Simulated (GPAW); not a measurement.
## Near-edge structure at the C K edge of C on a Si site in YSi2

Aim: near-edge spectra at the defect, next to it and farther off in C on a Si site in YSi2.

Method: X-ray absorption from dipole matrix elements to empty bands, plane-wave PAW PBE, in GPAW 26.7.0.

Most raw output is cut from this account.

## (1) The structure

The cell holds 18 atoms: 6 Y, 1 C and 11 Si. Its edges and angles: a = 6.668 Å, b = 6.668 Å, c = 8.280 Å, α = 90.0°, β = 90.0°, γ = 120.0°. It derives from YSi2. C on a Si site, neutral, in a 18-site supercell of YSi2.

Structure file:

```xyz
18
Lattice="5.7750 -3.3342 0.0000 -5.7750 -3.3342 0.0000 0.0000 0.0000 -8.2800" Properties=species:S:1:pos:R:3 pbc="T T T"
Y    -5.7641   -3.3386   -0.0040
Y     1.9396   -3.3247   -8.2691
Y    -5.7309   -3.3399   -4.1482
Y    -1.9234   -3.3176   -8.2798
Y     1.9262   -3.3141   -4.1593
Y    -1.9159   -3.3329   -4.1293
C    -3.8499   -2.2336   -6.2103
Si    3.8500   -2.2228   -6.2100
Si   -3.8500   -2.2228   -2.0700
Si    0.0000   -2.2228   -6.2100
Si    3.8500   -2.2228   -2.0700
Si    0.0000   -2.2228   -2.0700
Si   -0.0179   -4.4228   -6.2267
Si   -3.8263   -4.4491   -6.2185
Si    0.0000   -4.4456   -2.0700
Si   -1.9072   -1.1232   -6.1965
Si    1.9250   -1.1114   -2.0700
Si   -1.9250   -1.1114   -2.0700
```

## (2) Relaxation

Bond lengths around the absorber set the edge shape, so the atoms are relaxed before any spectrum.

The input, relax.py:

```python
import numpy as np
from ase import Atoms
from ase.parallel import parprint, paropen
from gpaw import GPAW, PW, FermiDirac, Mixer, MixerDif, setup_paths
from ase.optimize import BFGS

atoms = Atoms('Y6CSi11',
    cell=[[5.775, -3.3341978, 0],
     [-5.775, -3.3341978, 0],
     [0, 0, -8.28]],
    scaled_positions=[[0.0015951, 0.9997146, 0.0004839],
     [0.6665061, 0.3306419, 0.9986862],
     [0.0046702, 0.9970326, 0.5009876],
     [0.3309891, 0.6640431, 0.9999754],
     [0.6637561, 0.3302087, 0.502331],
     [0.333925, 0.6656828, 0.4987089],
     [0.0016281, 0.6682688, 0.7500416],
     [0.6666667, 0, 0.75],
     [0, 0.6666667, 0.25],
     [0.3333333, 0.3333333, 0.75],
     [0.6666667, 0, 0.25],
     [0.3333333, 0.3333333, 0.25],
     [0.6616944, 0.6647877, 0.7520211],
     [0.335901, 0.9984688, 0.7510247],
     [0.6666667, 0.6666667, 0.25],
     [0.0033124, 0.3335646, 0.7483703],
     [0.3333333, 0, 0.25],
     [0, 0.3333333, 0.25]],
    pbc=True)
atoms.calc = GPAW(legacy_gpaw=True, mode=PW(400, force_complex_dtype=True), xc='PBE', setups={},
    kpts={'size': (3, 3, 2), 'gamma': True}, occupations=FermiDirac(0.08),
    charge=0, mixer=Mixer(0.1, 5, 50), maxiter=150,
    convergence={'density': 0.0001, 'eigenstates': 1e-6}, txt='relax.txt')
steps = []
opt = BFGS(atoms, logfile='-')
opt.attach(lambda: steps.append([atoms.get_potential_energy(), float(np.linalg.norm(atoms.get_forces(), axis=1).max())]))
done = opt.run(fmax=0.06, steps=35)
out = dict(done=bool(done), steps=steps, frac=atoms.get_scaled_positions().tolist())
import json
with paropen('out.json', 'w') as f:
    json.dump(out, f)
```

Run with:

```
OMP_NUM_THREADS=1 mpirun -n 4 gpaw python relax.py
```

Wall time 3.2 min (4 MPI ranks of Arm Neoverse V1, shared host); peak memory 0.28 GiB.

In 8 steps the energy fell by 1203 meV (energies extrapolated to zero smearing) and the largest force to 0.035 eV/Å. Atom 13 (Si; the text counts from 1, the script from 0) is among those that moved most, by 0.29 Å.

## (3) Ground state of the crystal

A plain self-consistent run shows whether there is a gap, which decides the set-up of the core-hole run.

The input, scf.py:

```python
import numpy as np
from ase import Atoms
from ase.parallel import parprint, paropen
from gpaw import GPAW, PW, FermiDirac, Mixer, MixerDif, setup_paths
from gpaw.test import gen
setup_paths.insert(0, '.')
gen('C', name='nch1s', xcname='PBE', corehole=(1, 0, 0), write_xml=True)
from gpaw.mpi import world
world.barrier()

atoms = Atoms('Y6CSi11',
    cell=[[5.775, -3.3341978, 0],
     [-5.775, -3.3341978, 0],
     [0, 0, -8.28]],
    scaled_positions=[[0.0000267, 0.0057276, 0.0016062],
     [0.6603068, 0.3258974, 0.0017265],
     [0.0001719, 0.0047744, 0.4987894],
     [0.3401212, 0.66574, 0.0018016],
     [0.6602891, 0.3258435, 0.49851],
     [0.3407235, 0.6658016, 0.498532],
     [0.9994842, 0.666964, 0.7499314],
     [0.6679795, 0.9996652, 0.7499681],
     [0.0001617, 0.665798, 0.2500445],
     [0.3329594, 0.3322425, 0.7500458],
     [0.6669435, 0.9992047, 0.2501696],
     [0.3333734, 0.3322461, 0.2500171],
     [0.7053476, 0.6652302, 0.7504897],
     [0.2949233, 0.9595859, 0.7504238],
     [0.666145, 0.6657109, 0.2501914],
     [0.0008659, 0.3737029, 0.7498592],
     [0.3340863, 0.9997397, 0.2500876],
     [0.0000957, 0.3318963, 0.2504415]],
    pbc=True)
atoms.calc = calc = GPAW(legacy_gpaw=True, mode=PW(400, force_complex_dtype=True), xc='PBE', setups={6: 'nch1s'},
    kpts={'size': (3, 3, 2), 'gamma': True}, occupations=FermiDirac(0.05),
    charge=0, mixer=Mixer(0.1, 5, 50), maxiter=150,
    convergence={'density': 0.0001, 'eigenstates': 1e-6}, txt='scf.txt')
energy = atoms.get_potential_energy() + calc.get_reference_energy()
ef = calc.get_fermi_level()
out = dict(energy=energy, fermi=ef, forces=atoms.get_forces().tolist())
parprint(f'all-electron energy {energy:.4f} eV, Fermi level {ef:.4f} eV')
ev = np.array([[calc.get_eigenvalues(k, s) for k in range(len(calc.get_ibz_k_points()))] for s in range(calc.get_number_of_spins())])
out['homo'], out['lumo'], out['counts'] = ev[ev < ef].max(), ev[ev > ef].min(), sorted(set((ev < ef).sum((0, 2)).tolist()))
out['filled'] = (ev[:, 0] < ef).sum(1).tolist()
import json
with paropen('out.json', 'w') as f:
    json.dump(out, f)
```

Run with:

```
OMP_NUM_THREADS=1 mpirun -n 4 gpaw python scf.py
```

The job ended after 38 s (4 MPI ranks; peak memory 0.27 GiB).

The mesh shows no gap, so the system is treated as a metal and the core electron is put at the Fermi level (neutral cell).

## (4) Cell without a hole, the energy reference

The photon energy needs a difference of total energies, so the cell and mesh of the coming hole run are first run without a hole.

Changes to scf.py since step 3:

```diff
@@ -34,3 +34,3 @@
 atoms.calc = calc = GPAW(legacy_gpaw=True, mode=PW(400, force_complex_dtype=True), xc='PBE', setups={6: 'nch1s'},
-    kpts={'size': (3, 3, 2), 'gamma': True}, occupations=FermiDirac(0.05),
+    kpts={'size': (3, 3, 2), 'gamma': True}, occupations=FermiDirac(0.1),
     charge=0, mixer=Mixer(0.1, 5, 50), maxiter=150,
```

It took 40 s on 4 MPI ranks; peak memory 0.27 GiB.

Reference energy: -640429.635 eV with the cores included.

## (5) Spectrum with XCH, C atom 7

The holes are 6.7 Å apart. In GPAW the data set carries the hole's charge, so charge=0 means a charged cell and charge=-1 a neutral one. The excited electron is kept in the cell, where it fills the lowest empty states and screens the hole. After the field has converged, empty bands are computed with the density fixed and the dipole matrix elements are summed.

The absorber has 3 Si at 1.96 Å (trigonal planar; the defect atom itself).

The input, xas.py:

```python
import numpy as np
from ase import Atoms
from ase.parallel import parprint, paropen
from gpaw import GPAW, PW, FermiDirac, Mixer, MixerDif, setup_paths
from gpaw.test import gen
setup_paths.insert(0, '.')
gen('C', name='fch1s', xcname='PBE', corehole=(1, 0, 1), write_xml=True)
from gpaw.mpi import world
world.barrier()

atoms = Atoms('Y6CSi11',
    cell=[[5.775, -3.3341978, 0],
     [-5.775, -3.3341978, 0],
     [0, 0, -8.28]],
    scaled_positions=[[0.0000267, 0.0057276, 0.0016062],
     [0.6603068, 0.3258974, 0.0017265],
     [0.0001719, 0.0047744, 0.4987894],
     [0.3401212, 0.66574, 0.0018016],
     [0.6602891, 0.3258435, 0.49851],
     [0.3407235, 0.6658016, 0.498532],
     [0.9994842, 0.666964, 0.7499314],
     [0.6679795, 0.9996652, 0.7499681],
     [0.0001617, 0.665798, 0.2500445],
     [0.3329594, 0.3322425, 0.7500458],
     [0.6669435, 0.9992047, 0.2501696],
     [0.3333734, 0.3322461, 0.2500171],
     [0.7053476, 0.6652302, 0.7504897],
     [0.2949233, 0.9595859, 0.7504238],
     [0.666145, 0.6657109, 0.2501914],
     [0.0008659, 0.3737029, 0.7498592],
     [0.3340863, 0.9997397, 0.2500876],
     [0.0000957, 0.3318963, 0.2504415]],
    pbc=True)
atoms.calc = calc = GPAW(legacy_gpaw=True, mode=PW(400, force_complex_dtype=True), xc='PBE', setups={6: 'fch1s'},
    kpts={'size': (3, 3, 2), 'gamma': True}, occupations=FermiDirac(0.1),
    charge=-1, mixer=Mixer(0.1, 5, 50), maxiter=150,
    convergence={'density': 0.0001, 'eigenstates': 1e-6}, txt='scf.txt')
energy = atoms.get_potential_energy() + calc.get_reference_energy()
ef = calc.get_fermi_level()
out = dict(energy=energy, fermi=ef, forces=atoms.get_forces().tolist())
parprint(f'all-electron energy {energy:.4f} eV, Fermi level {ef:.4f} eV')
ev = np.array([[calc.get_eigenvalues(k, s) for k in range(len(calc.get_ibz_k_points()))] for s in range(calc.get_number_of_spins())])
out['homo'], out['lumo'], out['counts'] = ev[ev < ef].max(), ev[ev > ef].min(), sorted(set((ev < ef).sum((0, 2)).tolist()))
out['filled'] = (ev[:, 0] < ef).sum(1).tolist()

from ase.units import Ha
from gpaw.xas import dipole_matrix_elements
nb = int(calc.get_number_of_electrons() / 2) + 180
top, nb = nb, nb + 8 + nb // 12
nscf = calc.fixed_density(kpts={'size': (3, 3, 2), 'gamma': True}, nbands=nb,
    convergence={'bands': top, 'eigenstates': 5e-3}, maxiter=60, txt='nscf.txt')
cell = atoms.cell.array
ops = [cell.T @ U.T @ np.linalg.inv(cell.T) for U in nscf.wfs.kd.symmetry.op_scc]
E = np.arange(-6, 28, 0.1)
fwhm = np.interp(E, [4, 25], [0.9, 3.5])
Y, X, zero, highest = 0, 0, 1e9, 1e9
for spin in range(nscf.get_number_of_spins()):
    wfs = nscf.wfs
    mine = wfs.bd.get_slice()  # this rank's bands
    A = dipole_matrix_elements(wfs.setups[6])
    eps = np.zeros((wfs.kd.nibzkpts, nb))
    d = np.zeros((3, A.shape[1], wfs.kd.nibzkpts, nb), complex)
    for kpt in wfs.kpt_u:
        if kpt.s == spin and 6 in kpt.P_ani:
            eps[kpt.k, mine] = kpt.eps_n * Ha
            d[:, :, kpt.k, mine] = (kpt.weight * wfs.nspins / 2) ** 0.5 * np.inner(A, kpt.P_ani[6])
    world.sum(eps)
    world.sum(d)
    T = np.einsum('amkn,bmkn->abkn', d, d.conj()).real
    T = sum(np.einsum('ai,ijkn,bj->abkn', R, T, R) for R in ops) / len(ops)
    empty = eps > ef
    zero, highest = min(zero, eps[empty].min()), min(highest, eps[:, top - 1].min())
    lines = [(eps, T, empty)] if spin == 0 else lines + [(eps, T, empty)]
for eps, T, empty in lines:
    f = np.einsum('aakn->akn', T).reshape(3, -1)
    x = eps.ravel() - zero
    w = np.interp(x, E, fwhm) / 2.35482
    g = np.exp(-0.5 * ((E[:, None] - x) / w) ** 2) / (w * (2 * np.pi) ** 0.5)
    Y = Y + (f * empty.ravel()) @ g.T
    X = X + (f * ~empty.ravel()) @ g.T
out.update(E=E.round(2).tolist(), xas=Y.tolist(), xes=X.tolist(), zero=zero, valid=highest - zero, nk=len(eps), nb=nb)
for i in range(0, len(E), 10):
    parprint(f'{E[i]:7.2f}', *(f'{v:10.3e}' for v in Y[:, i]))
import json
with paropen('out.json', 'w') as f:
    json.dump(out, f)
```

Run with:

```
OMP_NUM_THREADS=1 mpirun -n 4 gpaw python xas.py
```

Wall time 2.4 min (4 MPI ranks); peak memory 0.4 GiB.

The C K spectrum, C atom 7, excited-electron core hole (neutral cell) (energy from the lowest empty level; intensity scaled to a mean of 1 over the first 20 eV):

```csv
E (eV),isotropic,ε ∥ x,ε ∥ z
-2.0,0.00,0.00,0.00
-1.5,0.00,0.00,0.00
-1.0,0.01,0.02,0.01
-0.5,0.27,0.34,0.14
0.0,1.09,1.26,0.74
0.5,1.46,1.66,1.05
1.0,1.89,2.03,1.59
1.5,2.38,2.37,2.39
2.0,2.25,2.06,2.63
2.5,1.45,1.30,1.76
3.0,1.24,0.86,2.00
3.5,1.46,0.71,2.95
4.0,1.35,0.86,2.33
4.5,1.13,1.14,1.12
5.0,1.00,1.20,0.60
5.5,1.02,1.31,0.45
6.0,0.89,1.21,0.25
6.5,0.76,0.95,0.39
7.0,0.77,0.81,0.69
7.5,0.78,0.79,0.77
8.0,0.81,0.87,0.68
8.5,0.86,0.99,0.58
9.0,0.89,1.08,0.51
9.5,0.92,1.14,0.48
10.0,0.99,1.25,0.47
10.5,1.02,1.31,0.43
11.0,0.89,1.14,0.40
11.5,0.68,0.80,0.44
12.0,0.55,0.53,0.57
12.5,0.55,0.45,0.74
13.0,0.64,0.51,0.88
13.5,0.74,0.64,0.92
14.0,0.81,0.78,0.89
14.5,0.86,0.88,0.81
15.0,0.85,0.92,0.73
15.5,0.81,0.88,0.66
16.0,0.75,0.81,0.62
16.5,0.71,0.76,0.61
17.0,0.71,0.75,0.63
17.5,0.74,0.78,0.65
18.0,0.78,0.83,0.67
18.5,0.82,0.88,0.68
19.0,0.85,0.94,0.69
19.5,0.88,0.98,0.69
20.0,0.90,1.00,0.68
20.5,0.89,0.99,0.67
21.0,0.85,0.95,0.65
21.5,0.79,0.89,0.61
22.0,0.73,0.82,0.57
22.5,0.67,0.75,0.52
23.0,0.61,0.68,0.48
23.5,0.56,0.62,0.44
24.0,0.51,0.56,0.41
24.5,0.47,0.51,0.40
25.0,0.43,0.46,0.39
25.5,0.41,0.42,0.40
```

Main maxima below 24 eV (height): 1.7 eV (2.42), 3.5 eV (1.46), 10.4 eV (1.02), 14.7 eV (0.86) and 20.0 eV (0.90). A K edge sees empty p states on the absorber.

The total-energy difference is 289.81 eV. One term is added: -6.71 eV, since the hole is spin-paired here and a spin-polarised one costs that much less in the free atom (computed apart). The photon energy is then 283.11 eV. The functional leaves an error of a few eV in such absolute values.

## (6) Reference energy of the cell

The absorbing element, whose data set is made anew, changes for the next run, so it gets a reference energy of its own.

Changes to scf.py since step 4:

```diff
@@ -6,3 +6,3 @@
 setup_paths.insert(0, '.')
-gen('C', name='nch1s', xcname='PBE', corehole=(1, 0, 0), write_xml=True)
+gen('Si', name='nch1s', xcname='PBE', corehole=(1, 0, 0), write_xml=True)
 from gpaw.mpi import world
@@ -33,3 +33,3 @@
     pbc=True)
-atoms.calc = calc = GPAW(legacy_gpaw=True, mode=PW(400, force_complex_dtype=True), xc='PBE', setups={6: 'nch1s'},
+atoms.calc = calc = GPAW(legacy_gpaw=True, mode=PW(400, force_complex_dtype=True), xc='PBE', setups={13: 'nch1s'},
     kpts={'size': (3, 3, 2), 'gamma': True}, occupations=FermiDirac(0.1),
```

Run with:

```
OMP_NUM_THREADS=1 mpirun -n 4 gpaw python scf.py
```

It took 39 s on 4 MPI ranks; peak memory 0.28 GiB; 2.6 min of CPU time.

Reference energy: -640429.635 eV with the cores included.

## (7) Spectrum with XCH, Si atom 14

The holes are 6.7 Å apart. The excited electron is kept in the cell, where it fills the lowest empty states and screens the hole. After the field has converged, empty bands are computed with the density fixed and the dipole matrix elements are summed.

The absorber has 1 C at 1.96 Å and 2 Si at 2.37 Å (distorted trigonal planar; 2.0 Å from the defect atom).

Changes to xas.py since step 5:

```diff
@@ -6,3 +6,3 @@
 setup_paths.insert(0, '.')
-gen('C', name='fch1s', xcname='PBE', corehole=(1, 0, 1), write_xml=True)
+gen('Si', name='fch1s', xcname='PBE', corehole=(1, 0, 1), write_xml=True)
 from gpaw.mpi import world
@@ -33,3 +33,3 @@
     pbc=True)
-atoms.calc = calc = GPAW(legacy_gpaw=True, mode=PW(400, force_complex_dtype=True), xc='PBE', setups={6: 'fch1s'},
+atoms.calc = calc = GPAW(legacy_gpaw=True, mode=PW(400, force_complex_dtype=True), xc='PBE', setups={13: 'fch1s'},
     kpts={'size': (3, 3, 2), 'gamma': True}, occupations=FermiDirac(0.1),
@@ -59,3 +59,3 @@
     mine = wfs.bd.get_slice()  # this rank's bands
-    A = dipole_matrix_elements(wfs.setups[6])
+    A = dipole_matrix_elements(wfs.setups[13])
     eps = np.zeros((wfs.kd.nibzkpts, nb))
@@ -63,5 +63,5 @@
     for kpt in wfs.kpt_u:
-        if kpt.s == spin and 6 in kpt.P_ani:
+        if kpt.s == spin and 13 in kpt.P_ani:
             eps[kpt.k, mine] = kpt.eps_n * Ha
-            d[:, :, kpt.k, mine] = (kpt.weight * wfs.nspins / 2) ** 0.5 * np.inner(A, kpt.P_ani[6])
+            d[:, :, kpt.k, mine] = (kpt.weight * wfs.nspins / 2) ** 0.5 * np.inner(A, kpt.P_ani[13])
     world.sum(eps)
```

Run with:

```
OMP_NUM_THREADS=1 mpirun -n 4 gpaw python xas.py
```

The job ended after 2.5 min (4 MPI ranks; peak memory 0.41 GiB).

The Si K spectrum, Si atom 14, excited-electron core hole (neutral cell) (energy from the lowest empty level; intensity scaled to a mean of 1 over the first 20 eV):

```csv
E (eV),isotropic,ε ∥ x,ε ∥ y,ε ∥ z
-2.0,0.00,0.00,0.00,0.00
-1.0,0.00,0.01,0.00,0.00
0.0,0.40,0.66,0.37,0.18
1.0,0.84,1.19,0.74,0.58
2.0,1.13,1.43,0.97,1.00
3.0,0.90,0.86,1.03,0.82
4.0,1.41,1.37,1.07,1.78
5.0,1.12,0.99,1.00,1.38
6.0,1.49,1.12,2.03,1.32
7.0,1.30,1.05,1.57,1.28
8.0,1.39,1.18,1.68,1.30
9.0,1.25,1.20,1.52,1.02
10.0,1.31,1.48,1.47,0.98
11.0,0.98,1.05,1.18,0.71
12.0,0.68,0.72,0.88,0.44
13.0,0.65,0.59,0.87,0.51
14.0,0.75,0.55,1.04,0.65
15.0,0.82,0.64,1.14,0.67
16.0,0.80,0.80,0.97,0.64
17.0,0.76,0.90,0.77,0.60
18.0,0.78,0.93,0.77,0.62
19.0,0.83,0.88,0.87,0.72
20.0,0.87,0.86,0.91,0.85
21.0,0.88,0.90,0.81,0.94
22.0,0.89,0.98,0.69,1.00
23.0,0.89,1.03,0.63,1.02
24.0,0.87,1.02,0.62,0.96
25.0,0.80,0.93,0.62,0.87
```

Main maxima below 24 eV (height): 2.1 eV (1.14), 4.1 eV (1.42), 6.0 eV (1.49), 7.9 eV (1.40), 9.8 eV (1.32) and 22.9 eV (0.89). 

The total-energy difference is 1851.39 eV. One term is added: -14.97 eV, since the hole is spin-paired here and a spin-polarised one costs that much less in the free atom (computed apart). The photon energy is then 1836.42 eV. The tabulated edge of the element is 1839 eV. The functional leaves an error of a few eV in such absolute values.

(Continued in part 2 of 2.)

[Logs are printed without paths, hosts, clocks, repeated set-up lines and the standing remarks that a program may print on its own settings, such as how far it seeks lower states.]

[Hosts, paths, dates, database ids (printed as entryN), source tags and the programs' standing remarks are cut or masked in the printed files.]

[Lists of maxima count a maximum above −3 eV only where it reaches 4 % of the highest in the window and stands out from its surroundings by 2 % of it (1.5 % where it reaches 55 %); shoulders and weaker maxima are passed over, and of the rest the first, up to two pre-edge ones and the few strongest are named.]
